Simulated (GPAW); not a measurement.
GaAs (P6_3mc), treated twice.

```cif
data_structure
_symmetry_space_group_name_H-M 'P 1'
_symmetry_Int_Tables_number 1
_cell_length_a 3.9936
_cell_length_b 3.9936
_cell_length_c 6.5861
_cell_angle_alpha 90.000
_cell_angle_beta 90.000
_cell_angle_gamma 120.000
_cell_volume 90.97
loop_
_atom_site_label
_atom_site_type_symbol
_atom_site_fract_x
_atom_site_fract_y
_atom_site_fract_z
_atom_site_occupancy
Ga1 Ga 0.33333 0.66667 0.00000 1
Ga2 Ga 0.66667 0.33333 0.50000 1
As3 As 0.33333 0.66667 0.37402 1
As4 As 0.66667 0.33333 0.87402 1
```

The cell and positions are those that the Materials Project relaxed with its own functionals (PBE, PBE+U or r2SCAN), kept fixed. This is not the form that GaAs usually takes at ambient conditions.

The first (GPAW, G0W0 on LDA, PAW, 3×3×2 mesh, 271 bands, screening to 120 eV, Godby-Needs plasmon pole) moved the gap on the mesh from 0.31 eV to 1.53 eV.

Q: What gap does the second give (GPAW, one-shot PBE0 on LDA, PAW, 3×3×2 mesh, static)?

2.06 eV, that is +0.53 eV from the first. A hybrid holds a fixed share of exchange, and no screening is computed.

The 3×3×2 mesh is coarse for this cell, which bears on the long-range parts of exchange and screening.

Wall times in the study that this comes from, which may hold more runs than are used here (GPAW, GaAs, 4 atoms, cutoff 450 eV), all on 4 MPI ranks of Intel Xeon Platinum 8259CL at 2.50GHz (Skylake/Cascade Lake), shared host:

| run | level | k-mesh | bands | screening cutoff | frequencies | wall time |
| --- | --- | --- | --- | --- | --- | --- |
| SCF | LDA | 6×6×4 | – | – | – | 8.3 s |
| states at fixed density | LDA | 3×3×2 | 594 | – | – | 24 s |
| G0W0 | LDA | 3×3×2 | 271 | 120 eV | plasmon pole | 41 s |
| hybrid levels | PBE0 on LDA | 3×3×2 | – | – | – | 5.4 s |

Each time is that of one step. Some steps read the files of earlier runs, which need not all be listed here.

[Paths, hosts, dates, memory and timing lines, banners, echoed tables and standing remarks are left out of the program output.]

[Logs are printed without paths, hosts, clocks, repeated set-up lines and the standing remarks that a program may print on its own settings, such as how far it seeks lower states.]

[Runs of the session that timed out or met a known fault of the program may be left out.]

[Hosts, paths, dates, database ids (printed as entryN), source tags and the programs' standing remarks are cut or masked in the printed files.]
